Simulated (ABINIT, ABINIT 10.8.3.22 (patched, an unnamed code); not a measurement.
# InP (F-43m): G0W0 on several meshes in ABINIT

How does the mesh move the gap of InP (F-43m)?

Program: ABINIT 10.8.3.22 (patched build). Level of theory: PBE and many-body steps on it, plane waves. Results are calculated unless marked as measured.

Most raw output is cut from this account.

The database entry behind the starting cell differs from later determinations by our own check (0.1 to 0.3 % short, probably kX units), so it need not match the best structure at ambient conditions.

### Step 1. The starting structure

It takes space group F-43m (No. 216, cubic). Conventional cell: a = 5.861 Å, b = 5.861 Å, c = 5.861 Å, α = 90.00°, β = 90.00°, γ = 90.00°. Nearest to In lie 4 P at 2.54 Å. Nearest to P lie 4 In at 2.54 Å. Farther neighbours are not listed.

The cell and positions come from the Crystallography Open Database and are kept as given unless a step says otherwise.

### Step 2. Empty states on the mesh, 4×4×4 mesh, 98 bands

This step: ABINIT 10.8.3.22 (patched build); DFT, PBE, plane waves, norm-conserving pseudopotentials.

The sums over transitions need many empty states on a uniform mesh; this step solves for them.

File run.abi:

```
acell 3*1.0 Angstrom
rprim 
  -0.000000000000 2.930500000000 2.930500000000
  2.930500000000 -0.000000000000 2.930500000000
  2.930500000000 2.930500000000 -0.000000000000
ntypat 2
znucl 49 15
natom 2
typat 1 2
xred 
  0.000000000000 0.000000000000 0.000000000000
  0.250000000000 0.250000000000 0.250000000000
pp_dirpath "pseudos"
pseudos "In.upf, P.upf"
ecut 31
ngkpt 4 4 4
nshiftk 1
shiftk 0 0 0
kptopt 1
chksymbreak 0
iscf -2
irdden 1
istwfk *1
nband 98
nbdbuf 8
tolwfr 1e-09
nstep 60
prtvol 0
indata_prefix "in"
outdata_prefix "out"
tmpdata_prefix "tmp"
```

Launch:

```
> abinit run.abi > log
```

Elapsed: 60 s, on 1 MPI rank of Arm Neoverse V1, shared host; peak memory 0.09 GiB.

This step gave:

| Property | Result |
| --- | --- |
| gap | 0.7094 eV |
| k of the valence top | 0, 0, 0 |
| k of the conduction bottom | 0, 0, 0 |
| least direct gap | 0.7094 eV |
| k points computed | 8 |
| lowest point of the top converged band, above the valence top | 68.9618 eV |

On this mesh the gap is 0.709 eV.

The density comes from a self-consistent run that is not shown.

### Step 3. Screening, 4×4×4 mesh, 42 bands, screening to 114.3 eV

The RPA dielectric matrix is built and inverted for each q.

This step: RPA screening on PBE, plane waves, norm-conserving pseudopotentials.

Changes to run.abi since step 2:

```diff
@@ -20,10 +20,11 @@
 chksymbreak 0
-iscf -2
-irdden 1
 istwfk *1
-nband 98
-nbdbuf 8
-tolwfr 1e-09
-nstep 60
-prtvol 0
+occopt 1
+irdwfk 1
+optdriver 3
+nband 42
+ecuteps 4.2
+inclvkb 2
+awtr 1
+symchi 1
 indata_prefix "in"
```

Launch:

```
> abinit run.abi > log
```

The job ended after 19 s (1 MPI rank; peak memory 0.18 GiB).

This step gave:

```
ε∞ with local fields, on this mesh, along the program's q direction : 42.98
the same without local fields                                       : 45.52
plasma frequency                                                    : 22.21 eV
plane waves in the screening matrix                                 : 137
```

Local fields lower ε∞ by 6 %. On a Γ-centred mesh this coarse the value itself is usually too large, while a short band sum pulls it down.

### Step 4. 4×4×4

The self-energy is evaluated for the states that the input lists, and the levels follow from it, in one-shot runs by the linearised quasiparticle equation.

This step: G0W0 on PBE, plane waves, norm-conserving pseudopotentials.

Changes to run.abi since step 3:

```diff
@@ -23,8 +23,15 @@
 irdwfk 1
-optdriver 3
+optdriver 4
 nband 42
+gwcalctyp 0
+ecutsigx 31
+symsigma 1
+nkptgw 1
+kptgw 
+  0.0000000000 0.0000000000 0.0000000000
+bdgw 
+  7 13
 ecuteps 4.2
-inclvkb 2
-awtr 1
-symchi 1
+irdscr 1
+ppmodel 1
 indata_prefix "in"
```

Launch:

```
> abinit run.abi > log
```

Run time: 5.2 s. Hardware: 1 MPI rank; peak memory 0.19 GiB.

Numbers from this step:

```yaml
g0w0_gap_on_the_points_computed: 1.021 eV
starting_gap_on_the_mesh: 0.7094 eV
k_of_the_valence_top: 0, 0, 0
k_of_the_conduction_bottom: 0, 0, 0
z_at_the_valence_top: 0.773
z_at_the_conduction_bottom: 0.787
least_direct_g0w0_gap_on_the_computed_points: 1.021 eV
```

The gap on the mesh goes from 0.71 eV to 1.02 eV, a correction of +0.31 eV.

### Step 5. Empty states on the mesh, 2×2×2 mesh, 46 bands

This step: DFT, PBE, plane waves, norm-conserving pseudopotentials.

Changes to run.abi since step 4:

```diff
@@ -15,3 +15,3 @@
 ecut 31
-ngkpt 4 4 4
+ngkpt 2 2 2
 nshiftk 1
@@ -20,18 +20,10 @@
 chksymbreak 0
+iscf -2
+irdden 1
 istwfk *1
-occopt 1
-irdwfk 1
-optdriver 4
-nband 42
-gwcalctyp 0
-ecutsigx 31
-symsigma 1
-nkptgw 1
-kptgw 
-  0.0000000000 0.0000000000 0.0000000000
-bdgw 
-  7 13
-ecuteps 4.2
-irdscr 1
-ppmodel 1
+nband 46
+nbdbuf 4
+tolwfr 1e-09
+nstep 60
+prtvol 0
 indata_prefix "in"
```

Launch:

```
> abinit run.abi > log
```

Wall time 13 s (1 MPI rank); peak memory 0.06 GiB.

This step gave:

* gap: 0.7094 eV
* k of the valence top: 0, 0, 0
* k of the conduction bottom: 0, 0, 0
* least direct gap: 0.7094 eV
* k points computed: 3
* lowest point of the top converged band, above the valence top: 36.54 eV

On this mesh the gap is 0.709 eV.

### Step 6. Screening, 2×2×2 mesh, 42 bands, screening to 114.3 eV

This step: RPA screening on PBE, plane waves, norm-conserving pseudopotentials.

Changes to run.abi since step 5:

```diff
@@ -20,10 +20,11 @@
 chksymbreak 0
-iscf -2
-irdden 1
 istwfk *1
-nband 46
-nbdbuf 4
-tolwfr 1e-09
-nstep 60
-prtvol 0
+occopt 1
+irdwfk 1
+optdriver 3
+nband 42
+ecuteps 4.2
+inclvkb 2
+awtr 1
+symchi 1
 indata_prefix "in"
```

Launch:

```
> abinit run.abi > log
```

Run time: 3.8 s. Hardware: 1 MPI rank; peak memory 0.1 GiB.

This step gave:

* ε∞ with local fields, on this mesh, along the program's q direction: 207.4
* the same without local fields: 266.5
* plasma frequency: 22.21 eV
* plane waves in the screening matrix: 137

### Step 7. 2×2×2

This step: G0W0 on PBE, plane waves, norm-conserving pseudopotentials.

Changes to run.abi since step 6:

```diff
@@ -23,8 +23,15 @@
 irdwfk 1
-optdriver 3
+optdriver 4
 nband 42
+gwcalctyp 0
+ecutsigx 31
+symsigma 1
+nkptgw 1
+kptgw 
+  0.0000000000 0.0000000000 0.0000000000
+bdgw 
+  7 13
 ecuteps 4.2
-inclvkb 2
-awtr 1
-symchi 1
+irdscr 1
+ppmodel 1
 indata_prefix "in"
```

Launch:

```
> abinit run.abi > log
```

It took 3.2 s on 1 MPI rank; peak memory 0.11 GiB.

This step gave:

```yaml
g0w0_gap_on_the_points_computed: 1.025 eV
starting_gap_on_the_mesh: 0.7094 eV
k_of_the_valence_top: 0, 0, 0
k_of_the_conduction_bottom: 0, 0, 0
z_at_the_valence_top: 0.789
z_at_the_conduction_bottom: 0.801
least_direct_g0w0_gap_on_the_computed_points: 1.025 eV
```

Against G0W0 in ABINIT (4×4×4 mesh, 42 bands, screening to 114.3 eV, Godby-Needs plasmon pole), the gap moves by +0.004 eV.

### Step 8. Side by side

Times are wall times on 1 MPI rank of Arm Neoverse V1, shared host, good to a factor of about two. A run's time includes the screening step that it read.

```csv
run,mesh,bands,screening cutoff (eV),DFT gap (eV),gap on the mesh (eV),direct (eV),ε∞ used,time
4×4×4,4×4×4,42,114.3,0.709,1.021,1.021,42.98,24 s
2×2×2,2×2×2,42,114.3,0.709,1.025,1.025,207.40,7 s
```

### Step 9. Results

```json
{
 "4×4×4": "1.021 eV",
 "2×2×2": "1.025 eV",
 "known limits": "not at the basis limit; exchange with frozen shells missing; mesh may overstate the screening; screening runs away on this mesh; no spin-orbit coupling; coarse k mesh"
}
```

2×2×2: +0.004 eV against 4×4×4. Bands and cutoff are finite, so the gap is not at the basis limit. The miss can reach some tenths of an eV and take either sign; the mesh is an error of its own. In the G0W0 runs levels were corrected at 1 k point alone, so a gap called «on the mesh» is the least over those, and an edge elsewhere would be missed. The 4×4×4 mesh is coarse for this cell, which bears on the long-range parts of exchange and screening. The norm-conserving file of at least one element keeps a d shell over frozen s and p shells of the same row. Exchange with those shells is missing from the self-energy, an error of 0.3 to 0.9 eV in cases checked, whose sign depends on which edge lies on those atoms. For the PBE start: The RPA ε∞ on this mesh reaches over 25; with a narrow direct gap a coarse mesh can overstate it, and the correction is then too small. For the PBE start: On this mesh the RPA ε∞ passes 90, more than nearly any semiconductor shows; a coarse mesh does this where one point with a narrow direct gap carries much weight. The screening is then too strong, and the G0W0 gap should not be taken as the material's. The many-body steps are scalar-relativistic: spin-orbit coupling is not in them.

[Paths, hosts, dates, memory and timing lines, banners, echoed tables and standing remarks are left out of the program output.]

[Logs are printed without paths, hosts, clocks, repeated set-up lines and the standing remarks that a program may print on its own settings, such as how far it seeks lower states.]

[Runs of the session that timed out or met a known fault of the program may be left out.]

[Hosts, paths, dates, database ids (printed as entryN), source tags and the programs' standing remarks are cut or masked in the printed files.]

[G0W0 gaps are taken among the corrected bands and points alone; a level outside them can change the order at an edge.]

[Where the unnamed code stands beside ABINIT at settings called matched, ABINIT's density can come from a denser mesh and the files from another edition; pairs whose starting gaps differed by over 0.03 eV were left out, so agreement reads better than it is.]
